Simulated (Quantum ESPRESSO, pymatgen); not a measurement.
## LaP: is the PBEsol cell converged?

A determination of LaP (Journal of Solid State Chemistry 95 346 1991; from the Crystallography Open Database) has the symmetry Fm-3m by its coordinates and, in the standard setting, a = 6.0250 Å; the temperature isn't stated. Of 1 other database entry left by a screen for date, conditions and known doubts (one for each paper, copies merged, outliers from papers on other subjects dropped), 1 agrees within 0.3 % on the edges; its volume differs by -0.6 %. The calculations give a static lattice, without the thermal and zero-point expansion that the measured cell holds, so a cell somewhat smaller than measured can be the better one. Before PBEsol is judged against this, how far do numerical settings move its result?

Calculated with Quantum ESPRESSO 7.5; plane-wave DFT, scalar-relativistic, without spin-orbit coupling; levels PBEsol, program as each step says.

Most raw output is cut from this account.

### 1. The starting structure

Symmetry: Fm-3m, No. 225, cubic system. Conventional cell: a = 6.025 Å, b = 6.025 Å, c = 6.025 Å, α = 90.00°, β = 90.00°, γ = 90.00°. Nearest to La lie 6 P at 3.01 Å. Nearest to P lie 6 La at 3.01 Å. Farther neighbours are not listed.

### 2. PBEsol, the base run (Quantum ESPRESSO, GBRV 1.5 ultrasoft)

PBEsol is the base level; it sets the cell against which the other runs are read. The cutoff is 544 eV.

The input, pw.in:

```
&control
  calculation = 'vc-relax'
  pseudo_dir = './'
  outdir = './tmp'
  disk_io = 'none'
  tstress = .true.
  tprnfor = .true.
  forc_conv_thr = 3.89e-04
  etot_conv_thr = 1.0e-4
  nstep = 60
/
&system
  ibrav = 0
  nat = 2
  ntyp = 2
  ecutwfc = 40
  ecutrho = 240
  occupations = 'smearing'
  smearing = 'fd'
  degauss = 0.00367
/
&electrons
  conv_thr = 1.0e-08
  mixing_beta = 0.4
  electron_maxstep = 120
/
&ions
/
&cell
  press_conv_thr = 0.15
/
ATOMIC_SPECIES
  La 138.905 la_pbesol_v1.uspp.F.UPF
  P 30.974 p_pbesol_v1.5.uspp.F.UPF
CELL_PARAMETERS angstrom
  0.00000000 3.01250000 3.01250000
  3.01250000 0.00000000 3.01250000
  3.01250000 3.01250000 0.00000000
ATOMIC_POSITIONS crystal
  La 0.00000000 0.00000000 0.00000000
  P 0.50000000 0.50000000 0.50000000
K_POINTS automatic
  10 10 10 0 0 0
```

Run with:

```bash
$ OMP_NUM_THREADS=1 mpirun -n 4 pw.x -nk 4 -in pw.in > pw.x.log
```

The job ended after 40 s (4 MPI ranks of Arm Neoverse V2, shared host; peak memory 0.54 GiB).

Relaxation path:

```
step  energy less that of the first step (eV)  largest force (eV/Å)  volume (Å³)
   1                                   0.0000                0.0000        54.68
   2                                  -0.0042                0.0000        54.20
   3                                  -0.0069                0.0000        53.48
   4                                  -0.0069                0.0000        53.42
   5                                  -0.0069                0.0000        53.42
```

```
conventional cell, symmetrised  before  after  change
                         a (Å)   6.025  5.978  -0.8 %
                         b (Å)   6.025  5.978  -0.8 %
                         c (Å)   6.025  5.978  -0.8 %
              volume (Å³/atom)   27.34  26.71  -2.3 %
```

The relaxed structure:

```cif
data_structure
_symmetry_space_group_name_H-M 'P 1'
_symmetry_Int_Tables_number 1
_cell_length_a 4.2274
_cell_length_b 4.2274
_cell_length_c 4.2274
_cell_angle_alpha 60.000
_cell_angle_beta 60.000
_cell_angle_gamma 60.000
_cell_volume 53.42
loop_
_atom_site_label
_atom_site_type_symbol
_atom_site_fract_x
_atom_site_fract_y
_atom_site_fract_z
_atom_site_occupancy
La1 La 0.00000 0.00000 0.00000 1
P2 P 0.50000 0.50000 0.50000 1
```

Quantum ESPRESSO ends a cell relaxation with one calculation on a basis chosen anew, whose energy isn't comparable with those of the walk. The program keeps the symmetry of the start, so no distortion to lower symmetry was tested.

Conventional cell: a = 5.9784 Å (-0.77 %); volume 26.710 Å³ an atom.

PBEsol: volume error -2.3 %.

### 3. PBEsol, k-mesh 5×5×5

This run takes the base input with another k-mesh, to see whether the cell has converged in Brillouin-zone sampling.

Edit pw.in of step 2 so:

```diff
@@ -42,2 +42,2 @@
 K_POINTS automatic
-  10 10 10 0 0 0
+  5 5 5 0 0 0
```

The job ended after 21 s (4 MPI ranks; peak memory 0.38 GiB).

Conventional cell: a = 5.9784 Å (-0.77 %); volume 26.710 Å³ an atom.

PBEsol, k-mesh 5×5×5: volume error -2.3 %, against -2.3 % for PBEsol; the edges move by 0.00 % at most.

### 4. PBEsol, cutoff 735 eV

This run takes the base input with another plane-wave cutoff, for wavefunctions and density alike. Stress converges more slowly with the basis than energy does, so cells feel a low cutoff first.

Edit pw.in of step 3 so:

```diff
@@ -15,4 +15,4 @@
   ntyp = 2
-  ecutwfc = 40
-  ecutrho = 240
+  ecutwfc = 54
+  ecutrho = 324
   occupations = 'smearing'
@@ -42,2 +42,2 @@
 K_POINTS automatic
-  5 5 5 0 0 0
+  10 10 10 0 0 0
```

Elapsed: 66 s, on 4 MPI ranks; peak memory 0.69 GiB; 4.4 min of CPU time.

Conventional cell: a = 5.9784 Å (-0.77 %); volume 26.709 Å³ an atom.

PBEsol, cutoff 735 eV: volume error -2.3 %, against -2.3 % for PBEsol; the edges move by 0.00 % at most.

### 5. PBEsol, k-mesh 8×8×8

Edit pw.in of step 4 so:

```diff
@@ -15,4 +15,4 @@
   ntyp = 2
-  ecutwfc = 54
-  ecutrho = 324
+  ecutwfc = 40
+  ecutrho = 240
   occupations = 'smearing'
@@ -42,2 +42,2 @@
 K_POINTS automatic
-  10 10 10 0 0 0
+  8 8 8 0 0 0
```

The job ended after 29 s (4 MPI ranks; peak memory 0.53 GiB).

Conventional cell: a = 5.9785 Å (-0.77 %); volume 26.711 Å³ an atom.

PBEsol, k-mesh 8×8×8: volume error -2.3 %, against -2.3 % for PBEsol; the edges move by 0.00 % at most.

### 6. PBEsol, k-mesh 13×13×13

Edit pw.in of step 5 so:

```diff
@@ -42,2 +42,2 @@
 K_POINTS automatic
-  8 8 8 0 0 0
+  13 13 13 0 0 0
```

Run time: 62 s. Hardware: 4 MPI ranks; peak memory 0.55 GiB; 4.1 min of CPU time.

Conventional cell: a = 5.9784 Å (-0.77 %); volume 26.710 Å³ an atom.

PBEsol, k-mesh 13×13×13: volume error -2.3 %, against -2.3 % for PBEsol; the edges move by 0.00 % at most.

### 7. PBEsol (QE, PseudoDojo)

Quantum ESPRESSO runs PBEsol again with another set of potentials, PseudoDojo 0.4.1 norm-conserving, and a cutoff of 1143 eV that wasn't tested.

Edit pw.in of step 6 so:

```diff
@@ -15,4 +15,4 @@
   ntyp = 2
-  ecutwfc = 40
-  ecutrho = 240
+  ecutwfc = 84
+  ecutrho = 336
   occupations = 'smearing'
@@ -32,4 +32,4 @@
 ATOMIC_SPECIES
-  La 138.905 la_pbesol_v1.uspp.F.UPF
-  P 30.974 p_pbesol_v1.5.uspp.F.UPF
+  La 138.905 La.upf
+  P 30.974 P.upf
 CELL_PARAMETERS angstrom
@@ -42,2 +42,2 @@
 K_POINTS automatic
-  13 13 13 0 0 0
+  10 10 10 0 0 0
```

Elapsed: 99 s, on 4 MPI ranks; peak memory 0.35 GiB.

Conventional cell: a = 5.9720 Å (-0.88 %); volume 26.623 Å³ an atom.

PBEsol (QE, PseudoDojo): volume error -2.6 %, against -2.3 % for PBEsol; the edges move by 0.11 % at most.

### 8. All runs together

```
                    run  Δa (%)  ΔV (%)  wall time
                 PBEsol   -0.77    -2.3       40 s
   PBEsol, k-mesh 5×5×5   -0.77    -2.3       21 s
  PBEsol, cutoff 735 eV   -0.77    -2.3       66 s
   PBEsol, k-mesh 8×8×8   -0.77    -2.3       29 s
PBEsol, k-mesh 13×13×13   -0.77    -2.3       62 s
PBEsol (QE, PseudoDojo)   -0.88    -2.6       99 s
```

Quantum ESPRESSO times are on 4 MPI ranks of Arm Neoverse V2, shared host.

### 9. What came out

```yaml
measured_volume: 27.339 Å³ an atom
pbesol_base_settings: 26.710 Å³ an atom (-2.3 %)
range_over_the_runs_of_the_table: -2.6 to -2.3 %
```

**Reading.** Among the runs of the table, settings and potentials move the PBEsol volume by 0.3 points at most (PBEsol (QE, PseudoDojo)) and single edges by 0.11 %, against a volume error of -2.3 % in the base run. A denser mesh and a higher cutoff move no edge by more than 0.01 %. With other potentials the volume differs by -0.3 points (PBEsol (QE, PseudoDojo)); their own cutoffs and meshes weren't tested, so this compares set-ups and not programs. Thermal and zero-point motion add to the measured volume, from a few tenths of a percent in stiff or open networks to a few percent in soft salts, soft metals and crystals of the lightest elements. A static lattice lacks it, so the fair target lies below the measured volume, by an amount that wasn't calculated. The other entries differ from the reference by up to 0.6 % in volume. The series held 9 more runs that this account leaves out, of which 2 used unsound settings on purpose. Their results may lie outside the ranges given here.

[Logs are printed without paths, hosts, clocks, repeated set-up lines and the standing remarks that a program may print on its own settings, such as how far it seeks lower states.]

[Hosts, paths, dates, database ids (printed as entryN), source tags and the programs' standing remarks are cut or masked in the printed files.]

[Quantum ESPRESSO's closing line is left out.]
